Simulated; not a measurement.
**V_O (site 1) in HfO2 (P2_1/c), charge 0**

One charge state (0) of a vacancy in HfO2 (P2_1/c), run in a cell of 24 host atoms with 1 O taken out.

Program: an electronic-structure code. Level of theory: plane-wave PAW DFT, r2SCAN; relaxation and single points of a defect supercell. Results are calculated unless marked as measured.

### 1. The structure

The cell holds 23 atoms: 8 Hf and 15 O. Its edges and angles: a = 7.409 Å, b = 6.731 Å, c = 7.281 Å, α = 63.7°, β = 65.5°, γ = 61.8°. It derives from HfO2 (space group P2_1/c). Nearest the centre at fractional (0.530, 0.626, 0.304): Hf6 at 2.04 Å, Hf7 at 2.05 Å, Hf4 at 2.14 Å, O10 at 2.53 Å, O22 at 2.57 Å, O20 at 2.79 Å, O21 at 2.79 Å, O17 at 2.83 Å.

The host's dielectric constants go in as inputs: principal values (4.69, 5.07, 5.10) for the electrons alone, principal values (14.94, 18.84, 20.97) with the ions, from a response run on this crystal (DFPT, PBEsol) at that run's own cell.

The cell's shortest repeat is 6.7 Å.

### 2. Relaxing the atoms, r2SCAN

Each atom starts 0.05 Å or so off its site in a random direction. Forces are taken at one point at (¼, ¼, ¼).

q0.relax/input.yaml reads:

```yaml
crystal:
  lattice:
    - [-0.87521973, 5.18131446, 5.22383692]
    - [4.23950636, 0.0, 5.22822711]
    - [5.1147261, 5.18131446, 0.00439019]
  atoms:
    - { symbol: Hf, position: [0.44512839, 0.26313306, 0.01304429] }
    - { symbol: Hf, position: [0.94512839, 0.76313306, 0.51304429] }
    - { symbol: Hf, position: [0.01304429, 0.77869425, 0.94512839] }
    - { symbol: Hf, position: [0.51304429, 0.27869425, 0.44512839] }
    - { symbol: Hf, position: [0.05487161, 0.23686694, 0.48695571] }
    - { symbol: Hf, position: [0.55487161, 0.73686694, 0.98695571] }
    - { symbol: Hf, position: [0.48695571, 0.72130575, 0.55487161] }
    - { symbol: Hf, position: [0.98695571, 0.22130575, 0.05487161] }
    - { symbol: O, position: [0.13639828, 0.84202371, 0.60597331] }
    - { symbol: O, position: [0.63639828, 0.34202371, 0.10597331] }
    - { symbol: O, position: [0.10597331, 0.41560471, 0.13639828] }
    - { symbol: O, position: [0.60597331, 0.91560471, 0.63639828] }
    - { symbol: O, position: [0.36360172, 0.65797629, 0.89402669] }
    - { symbol: O, position: [0.86360172, 0.15797629, 0.39402669] }
    - { symbol: O, position: [0.39402669, 0.08439529, 0.36360172] }
    - { symbol: O, position: [0.89402669, 0.58439529, 0.86360172] }
    - { symbol: O, position: [0.30389799, 0.04036516, 0.0295775] }
    - { symbol: O, position: [0.80389799, 0.54036516, 0.5295775] }
    - { symbol: O, position: [0.0295775, 0.12615934, 0.80389799] }
    - { symbol: O, position: [0.19610201, 0.45963484, 0.4704225] }
    - { symbol: O, position: [0.69610201, 0.95963484, 0.9704225] }
    - { symbol: O, position: [0.4704225, 0.37384066, 0.69610201] }
    - { symbol: O, position: [0.9704225, 0.87384066, 0.19610201] }
  host:
    repeats: [1, 1, 1]
    atoms:
      - { symbol: Hf, position: [0.44512839, 0.26313306, 0.01304429] }
      - { symbol: Hf, position: [0.94512839, 0.76313306, 0.51304429] }
      # ... 22 more atoms of the perfect host
basis:
  ecutwfc: 500
  xc_grid: 2
hamiltonian:
  xc: r2scan
  pseudopotentials: { kind: paw, paw: { folder: soft_1 } }
kpoints:
  mp_grid: { grid: [1, 1, 1], shift: [0.25, 0.25, 0.25] }
scf:
  occupations: { method: fixed }
  max_iter: 100
output:
  forces: true
  charged_corrections:
    epsilon: [[5.04, 0.0, 0.14], [0.0, 5.07, 0.0], [0.14, 0.0, 4.75]]
    static_epsilon: [[20.65, 0.0, 1.35], [0.0, 18.84, 0.0], [1.35, 0.0, 15.26]]
    defect_position: [0.529578, 0.626159, 0.303898]
relax:
  f_tol: 0.02
  max_steps: 80
  random_displacement: { amplitude: 0.05, seed: 1022 }
checkpoint:
  write: "../q0.relax.run"
  compress: false
  write_wavefunctions: true
  write_every: 100000
```

Command:

```sh
dft run input.yaml --threads 4 --pin off --max-ram 7536MiB --backend cpu --events-out ev --progress --plain --runs-dir out
```

Numbers of over 12 decimals in the logs are rounded to 6 here.

Log:

```text
[... repeated set-up lines and file paths are left out, and long positions are rounded to six places ...]
Engine: dft, aarch64-unknown-linux-gnu
Pseudopotentials: kind: paw
Pseudopotential: Hf, paw, valence charge 26, recommended cutoff 500 eV (meta_gga), soft_1/Hf.paw
Pseudopotential: O, paw, valence charge 6, recommended cutoff 500 eV (meta_gga), soft_1/O.paw
Functional definition: r2SCAN
  parameter k0 = 0.174
  parameter k1 = 0.065
  parameter a1 = 4.9479
  exchange = r2scan_x(k0 = k0, k1 = k1, a1 = a1)
  correlation = r2scan_c
Crystal: 23 atoms, lattice volume = 276.914 Å³
Basis set: ecut = 500 eV, 7031 PW (Γ), exchange–correlation on 120×100×108 points (8 copies of the dense FFT grid, shifted against one another)
Bands: 179, of which v1, the nominal top of the filled ones, is band 149 counted from 1 (148 counted from 0)
Symmetry: 1 space group operations
k-points: 1
Non-local potential: Hf, projectors of the file, l = 0: 3, l = 1: 2, l = 2: 2, l = 3: 3
Non-local potential: O, projectors of the file, l = 0: 2, l = 1: 2, l = 2: 1
PAW form: soft (Blöchl's): semilocal exchange-correlation on the pseudo side does not see the compensation charge
PAW frozen core: Hf, regenerated for the run's functional (the file was generated under x = pbe(κ = 0.804, μ = 0.219515), c = pbe(β = 0.066725))
PAW frozen core: O, regenerated for the run's functional (the file was generated under x = pbe(κ = 0.804, μ = 0.219515), c = pbe(β = 0.066725))
PAW one-centre angular grid: Hf, 974 points (default); XC on 224 Gauss nodes
PAW one-centre angular grid: O, 302 points (default); XC on 160 Gauss nodes
Initial density: superposition of atomic densities (chi_scale 0.1, normalization cell, long waves kept (reshape's long-wave potential 0.13 eV rms))
Initial wavefunctions: pseudopotential atomic-orbital guess
Functional: x = r2scan, c = r2scan; τ floored in thin density (d = 2e-4 eV/Å³)
SCF iter   1: F=—  HF=-134446.489140 eV  |F-HF|=—  |Δ(HF+E_count)|=         —  Δρ=8.87e-2  dr2=1.89e1  dr2_τ=1.09e0  ethr=3.10e-3  ⟨swp⟩=4.0  Hψ=483  notcnv=0  defer=24
preconditioner: auto → Resta (q_TF=auto, 2.762 Å⁻¹)  ε∞=4.6  [insulator: Δε(μ)=2.225 eV  Ē_g=19.857 eV  n_scr=100 (ndim 8)  ℏωp=37.5 eV  f_vac=0.013  ε∞_Penn≈4.6]
SCF iter   2: F=—  HF=-134444.387459 eV  |F-HF|=—  |Δ(HF+E_count)|=    2.10e0  Δρ=4.35e-2  dr2=4.87e0  dr2_τ=3.51e-1  ethr=3.10e-3  ⟨swp⟩=3.0  Hψ=356  notcnv=0  defer=28
SCF iter   3: F=—  HF=-134444.145741 eV  |F-HF|=—  |Δ(HF+E_count)|=   2.42e-1  Δρ=2.31e-2  dr2=1.38e0  dr2_τ=1.29e-1  ethr=1.64e-3  ⟨swp⟩=2.0  Hψ=314  notcnv=0  defer=25
SCF iter   4: F=—  HF=-134443.950255 eV  |F-HF|=—  |Δ(HF+E_count)|=   1.95e-1  Δρ=7.72e-3  dr2=1.24e-1  dr2_τ=1.02e-2  ethr=4.62e-4  ⟨swp⟩=3.0  Hψ=311  notcnv=0  defer=28
SCF iter   5: F=—  HF=-134443.992601 eV  |F-HF|=—  |Δ(HF+E_count)|=   4.23e-2  Δρ=3.58e-3  dr2=3.55e-2  dr2_τ=4.90e-3  ethr=4.15e-5  ⟨swp⟩=2.0  Hψ=318  notcnv=0  defer=28
SCF iter   6: F=—  HF=-134443.978305 eV  |F-HF|=—  |Δ(HF+E_count)|=   1.43e-2  Δρ=7.59e-4  dr2=1.71e-3  dr2_τ=1.79e-4  ethr=1.19e-5  ⟨swp⟩=2.0  Hψ=306  notcnv=0  defer=28
SCF iter   7: F=—  HF=-134443.979455 eV  |F-HF|=—  |Δ(HF+E_count)|=   1.15e-3  Δρ=3.66e-4  dr2=3.68e-4  dr2_τ=4.60e-5  ethr=5.72e-7  ⟨swp⟩=2.0  Hψ=306  notcnv=0  defer=28
SCF iter   8: F=—  HF=-134443.979527 eV  |F-HF|=—  |Δ(HF+E_count)|=   7.19e-5  Δρ=2.26e-4  dr2=1.18e-4  dr2_τ=1.43e-5  ethr=1.23e-7  ⟨swp⟩=2.0  Hψ=304  notcnv=0  defer=28
SCF iter   9: F=—  HF=-134443.979416 eV  |F-HF|=—  |Δ(HF+E_count)|=   1.11e-4  Δρ=6.48e-5  dr2=1.14e-5  dr2_τ=9.90e-7  ethr=3.95e-8  ⟨swp⟩=2.0  Hψ=303  notcnv=0  defer=28
SCF iter  10: F=-134443.979417 eV  HF=-134443.979419 eV  |F-HF|=1.30e-6  |Δ(HF+E_count)|=   2.34e-6  Δρ=3.50e-5  dr2=2.85e-6  dr2_τ=3.88e-7  ethr=3.36e-9  ⟨swp⟩=5.0  Hψ=631  notcnv=0
SCF 1 converged in 10 iterations: F = -134443.979417 eV  dr2 = 2.85e-6
  greatest PAW one-centre occupation: 0.999 electrons in one spin orbital (limit 2), on the Hf atom at site 0 (counted from 0), in its partial waves of l = 3
relax step   1: F+E_penalty+E_count = -134443.97941738 eV  Δ(F+E_penalty+E_count) = +0.000e0 eV  max|allowed force component| = 1.466e0 eV/Å  Δτ_max = 0.0000 Å  (10 SCF iters, dr2 threshold 1.00e-5 eV, accepted)
[... the SCF cycles and remarks between the steps are left out from here to the last step ...]
relax step   2: F+E_penalty+E_count = -134444.35646348 eV  Δ(F+E_penalty+E_count) = -3.770e-1 eV  max|allowed force component| = 1.079e0 eV/Å  Δτ_max = 0.1393 Å  (7 SCF iters, dr2 threshold 1.00e-4 eV, accepted)
relax step   3: F+E_penalty+E_count = -134444.56220103 eV  Δ(F+E_penalty+E_count) = -2.057e-1 eV  max|allowed force component| = 3.291e-1 eV/Å  Δτ_max = 0.0818 Å  (7 SCF iters, dr2 threshold 7.27e-5 eV, accepted)
relax step   4: F+E_penalty+E_count = -134444.53071982 eV  Δ(F+E_penalty+E_count) = +3.148e-2 eV  max|allowed force component| = 3.858e-1 eV/Å  Δτ_max = 0.0933 Å  (7 SCF iters, dr2 threshold 1.01e-5 eV, rejected (line search))
relax step   5: F+E_penalty+E_count = -134444.58985440 eV  Δ(F+E_penalty+E_count) = -2.765e-2 eV  max|allowed force component| = 4.978e-2 eV/Å  Δτ_max = 0.0304 Å  (9 SCF iters, accepted)
SCF iter   1: F=—  HF=-134444.588283 eV  |F-HF|=—  |Δ(HF+E_count)|=         —  Δρ=9.03e-4  dr2=1.17e-3  dr2_τ=1.91e-2  ethr=5.96e-6  ⟨swp⟩=5.0  Hψ=390  notcnv=0  defer=28
SCF iter   2: F=—  HF=-134444.590237 eV  |F-HF|=—  |Δ(HF+E_count)|=   1.95e-3  Δρ=4.63e-4  dr2=2.98e-4  dr2_τ=3.32e-5  ethr=3.92e-7  ⟨swp⟩=2.0  Hψ=344  notcnv=0  defer=28
SCF iter   3: F=—  HF=-134444.590226 eV  |F-HF|=—  |Δ(HF+E_count)|=   1.06e-5  Δρ=1.28e-4  dr2=2.34e-5  dr2_τ=4.05e-6  ethr=1.00e-7  ⟨swp⟩=2.0  Hψ=296  notcnv=0  defer=28
SCF iter   4: F=—  HF=-134444.590511 eV  |F-HF|=—  |Δ(HF+E_count)|=   2.85e-4  Δρ=5.08e-5  dr2=4.56e-6  dr2_τ=6.95e-7  ethr=7.85e-9  ⟨swp⟩=2.0  Hψ=301  notcnv=0  defer=26
SCF iter   5: F=—  HF=-134444.590510 eV  |F-HF|=—  |Δ(HF+E_count)|=   9.95e-7  Δρ=1.67e-5  dr2=4.90e-7  dr2_τ=7.67e-8  ethr=1.53e-9  ⟨swp⟩=2.0  Hψ=301  notcnv=0  defer=26
SCF iter   6: F=—  HF=-134444.590509 eV  |F-HF|=—  |Δ(HF+E_count)|=   4.79e-8  Δρ=8.96e-6  dr2=1.42e-7  dr2_τ=1.56e-8  ethr=3.36e-11  ⟨swp⟩=5.0  Hψ=779  notcnv=0
SCF iter   7: F=-134444.590510 eV  HF=-134444.590510 eV  |F-HF|=6.14e-9  |Δ(HF+E_count)|=   5.15e-8  Δρ=3.95e-6  dr2=2.85e-8  dr2_τ=3.91e-9  ethr=3.36e-11  ⟨swp⟩=4.0  Hψ=629  notcnv=0
SCF 6 converged in 7 iterations: F = -134444.590510 eV  dr2 = 2.85e-8
relax step   6: F+E_penalty+E_count = -134444.59050952 eV  Δ(F+E_penalty+E_count) = -6.551e-4 eV  max|allowed force component| = 1.859e-2 eV/Å  Δτ_max = 0.0109 Å  (7 SCF iters, accepted)
NSCF: frozen V_eff on 1 k-points
the band table was solved once a step of the walk had ended and its energy, with any forces and stress, was formed, with the checks that follow a solve (742 applications of the Hamiltonian). They found nothing against the state; [...]
iter 1 solved again at ethr=9.58e-12 eV; its pass at ethr=3.10e-3 eV (dr2=2.85e-8 eV) is discarded
SCF iter   1: F=—  HF=-134444.590510 eV  |F-HF|=—  |Δ(HF+E_count)|=         —  Δρ=3.95e-6  dr2=2.85e-8  dr2_τ=3.91e-9  ethr=9.58e-12  ⟨swp⟩=2.0  Hψ=498  notcnv=0
SCF iter   2: F=-134444.590510 eV  HF=-134444.590510 eV  |F-HF|=4.05e-9  |Δ(HF+E_count)|=   7.86e-9  Δρ=2.09e-6  dr2=9.95e-9  dr2_τ=6.53e-10  ethr=9.57e-12  ⟨swp⟩=4.0  Hψ=568  notcnv=0
SCF 7 converged in 2 iterations: F = -134444.590510 eV  dr2 = 9.95e-9
NSCF: frozen V_eff on 1 k-points
the band table was solved once a step of the walk had ended and its energy, with any forces and stress, was formed, with the checks that follow a solve (567 applications of the Hamiltonian). They found nothing against the state; [...]
SCF converged after 2 iterations
Free energy (F): -134444.590510 eV
Harris-Foulkes:  -134444.590510 eV  (|F-HF|=4.05e-9)
Internal energy: -134444.590510 eV  (E = F + TS)
E sigma→0 (E₀):  -134444.590510 eV
Fermi energy:    15.186811 eV
--- Per-component energies (eV) ---
  E_band       = -673.434745
  E_kinetic    = 5789.212692
  E_local      = -59582.121513  (includes V_loc(G=0)·N_el)
  E_nonlocal   = 1261.397698
  E_hartree    = 28322.106498
  E_xc         = -3083.801327
  E_vxc        = -3780.086905  (∫ρ·V_xc dr)
  E_paw        = -64256.559357  (= ΣΔE_a)
  E_vpaw       = -1214.533519  (= ΣTr[D̂ρ^β])
  E_aug_tail   = 0.004780  (compensation charges beyond the density's cutoff)
  E_vtau       = 208.477391  (kinetic-family band-sum trace: ∫τ·v_τ [+ j·A + Jᵃ·Aᵃ] dr)
  E_ewald      = -42896.923297
  E_core_change = 2.093316  (= ΣΔE_core)
  E_smearing   = -0.000000  (= −TS)
  E_closure    = 0.000000  (closes the sum)
  Σ components = -134444.590510   (vs F -134444.590510, Δ=0.00e0)
--- Forces (eV/Å), atoms counted from 1 ---
  atom   1  Hf     0.01862177     0.00926348     0.00647983
  atom   2  Hf     0.00468967     0.01105655     0.00726905
  atom   3  Hf    -0.00665051    -0.00187869     0.00174116
  atom   4  Hf     0.00815869     0.00838463     0.01148131
  atom   5  Hf    -0.00543210     0.01084497     0.00832357
  atom   6  Hf     0.00466903     0.00692744    -0.01441152
  atom   7  Hf    -0.00194964    -0.01303136     0.00456093
  atom   8  Hf     0.00349693     0.00094342     0.00540306
  atom   9  O     -0.00411474     0.00170509    -0.01067402
  atom  10  O     -0.00542889    -0.00216400    -0.00667562
  atom  11  O     -0.00117756    -0.00886910     0.00584218
  atom  12  O     -0.00902121    -0.00983533    -0.00257708
  atom  13  O     -0.00411337     0.00843415     0.01263875
  atom  14  O     -0.00741579     0.00807038    -0.00259148
  atom  15  O     -0.00411003    -0.00972013    -0.00619140
  atom  16  O     -0.00072984    -0.01265580    -0.00587026
  atom  17  O     -0.00042037    -0.00370221    -0.00413332
  atom  18  O      0.00470600     0.00658184     0.00191583
  atom  19  O      0.00272225     0.00014799    -0.00231597
  atom  20  O      0.00161395    -0.00412740    -0.00677894
  atom  21  O     -0.00475255    -0.00018652    -0.00301481
  atom  22  O      0.00060353    -0.00068576     0.00197775
  atom  23  O      0.00595643    -0.00469524    -0.00092684
  max |Σ_I F_I| component: 1.47e-3 eV/Å
--- Band table (eV) ---
  k-point 0: bands = ["-49.7477", "-49.7366", "-49.7285", "-49.7049", [... 171 left out ...] "20.9252", "21.0826", "21.1830", "21.3412"]
--- Relaxed structure (6 steps of the walk, 5 accepted, 0 SCFs on fresh bases) ---
  F+E_penalty+E_count = -134444.59050952 eV   max|allowed force component| = 1.859e-2 eV/Å
  atoms:
    - { symbol: Hf, position: [0.445691, 0.265815, 0.012657] }
    - { symbol: Hf, position: [0.948505, 0.762002, 0.511269] }
    - { symbol: Hf, position: [0.010825, 0.777869, 0.946908] }
    - { symbol: Hf, position: [0.517720, 0.279099, 0.442425] }
    - { symbol: Hf, position: [0.058236, 0.234058, 0.486592] }
    - { symbol: Hf, position: [0.559179, 0.734557, 0.986480] }
    - { symbol: Hf, position: [0.488952, 0.720471, 0.555207] }
    - { symbol: Hf, position: [0.992337, 0.220447, 0.053789] }
    - { symbol: O, position: [0.135771, 0.841100, 0.608144] }
    - { symbol: O, position: [0.634500, 0.350237, 0.107148] }
    - { symbol: O, position: [0.110811, 0.416155, 0.132014] }
    - { symbol: O, position: [0.606108, 0.917568, 0.635214] }
    - { symbol: O, position: [0.367124, 0.655973, 0.891993] }
    - { symbol: O, position: [0.868279, 0.155919, 0.392911] }
    - { symbol: O, position: [0.396037, 0.080003, 0.359163] }
    - { symbol: O, position: [0.895249, 0.582709, 0.865667] }
    - { symbol: O, position: [0.305067, 0.027983, 0.044872] }
    - { symbol: O, position: [0.802460, 0.532288, 0.538410] }
    - { symbol: O, position: [0.046998, 0.122242, 0.801142] }
    - { symbol: O, position: [0.200857, 0.467581, 0.453619] }
    - { symbol: O, position: [0.697621, 0.967831, 0.957515] }
    - { symbol: O, position: [0.462096, 0.378320, 0.691572] }
    - { symbol: O, position: [0.952064, 0.881437, 0.197553] }
```

Run time: 32 s. Hardware: 4 threads of Arm Neoverse V2, shared host; peak memory 0.79 GiB; 2 min of CPU time.

Step by step:

```tsv
step	energy less that of the first step (eV)	largest force component (eV/Å)
1	0.0000	1.4661
2	-0.3770	1.0786
3	-0.5828	0.3291
4	-0.5513	0.3858
5	-0.6104	0.0498
6	-0.6111	0.0186
```

Relaxation step 4 was tried and not accepted.

The atoms that moved most (Å, from the sites as typed, ahead of the random displacement, the mean shift of all atoms taken out):

```tsv
atom	dx	dy	dz	length
O23	0.063	-0.089	-0.063	0.126
O17	0.032	0.083	-0.065	0.111
O19	-0.039	0.074	0.064	0.105
O20	-0.050	-0.064	0.060	0.101
O21	-0.026	-0.061	0.044	0.079
O22	0.010	-0.068	-0.027	0.074
O18	0.019	0.036	-0.056	0.070
O10	0.049	-0.006	0.026	0.056
```

Final coordinates:

```xyz
23
Lattice="-0.8752 5.1813 5.2238 4.2395 0.0000 5.2282 5.1147 5.1813 0.0044" Properties=species:S:1:pos:R:3 pbc="T T T"
Hf    0.8016    2.3748    3.7180
Hf    5.0154    7.5635    8.9410
Hf    8.1315    4.9623    4.1276
Hf    2.9930    4.9748    4.1656
Hf    3.4301    2.8229    1.5301
Hf    7.6703    8.0085    6.7658
Hf    5.4662    5.4101    6.3234
Hf    0.3412    5.4203    6.3366
O     6.5575    3.8545    5.1094
O     1.4775    3.8427    5.1461
O     2.3425    1.2582    2.7552
O     6.6085    6.4317    7.9663
O     7.0220    6.5239    5.3513
O     1.9107    6.5346    5.3527
O     1.8296    3.9129    2.4887
O     6.1145    9.1239    7.7270
O     0.0811    1.8131    1.7401
O     4.3081    6.9475    6.9772
O     4.5747    4.3945    0.8881
O     4.1267    3.3910    3.4959
O     8.3900    8.5758    8.7085
O     4.7367    5.9775    4.3949
O     3.9140    5.9565    9.5826
```

The largest force component ends at 0.0186 eV/Å, within the tolerance of 0.02 eV/Å. The energy fell by 0.61 eV, counted from the randomly displaced start.

The atoms nearest to the centre after the run:

```tsv
atom	distance (Å)
Hf6	2.039
Hf7	2.057
Hf4	2.125
O10	2.484
O22	2.539
O17	2.733
O20	2.736
O18	2.847
O21	2.857
O15	2.893
```

(Continued in part 2 of 2.)

[Logs are printed without paths, hosts, clocks, repeated set-up lines and the standing remarks that a program may print on its own settings, such as how far it seeks lower states.]

[Hosts, paths, dates, database ids (printed as entryN), source tags and the programs' standing remarks are cut or masked in the printed files.]

[A defect's name tells the site on which it was built; relaxed atoms can leave that site.]

[For some hosts the program warned that the k-mesh of the response run may be too coarse for force constants and the static dielectric constant; such warnings are not shown here.]
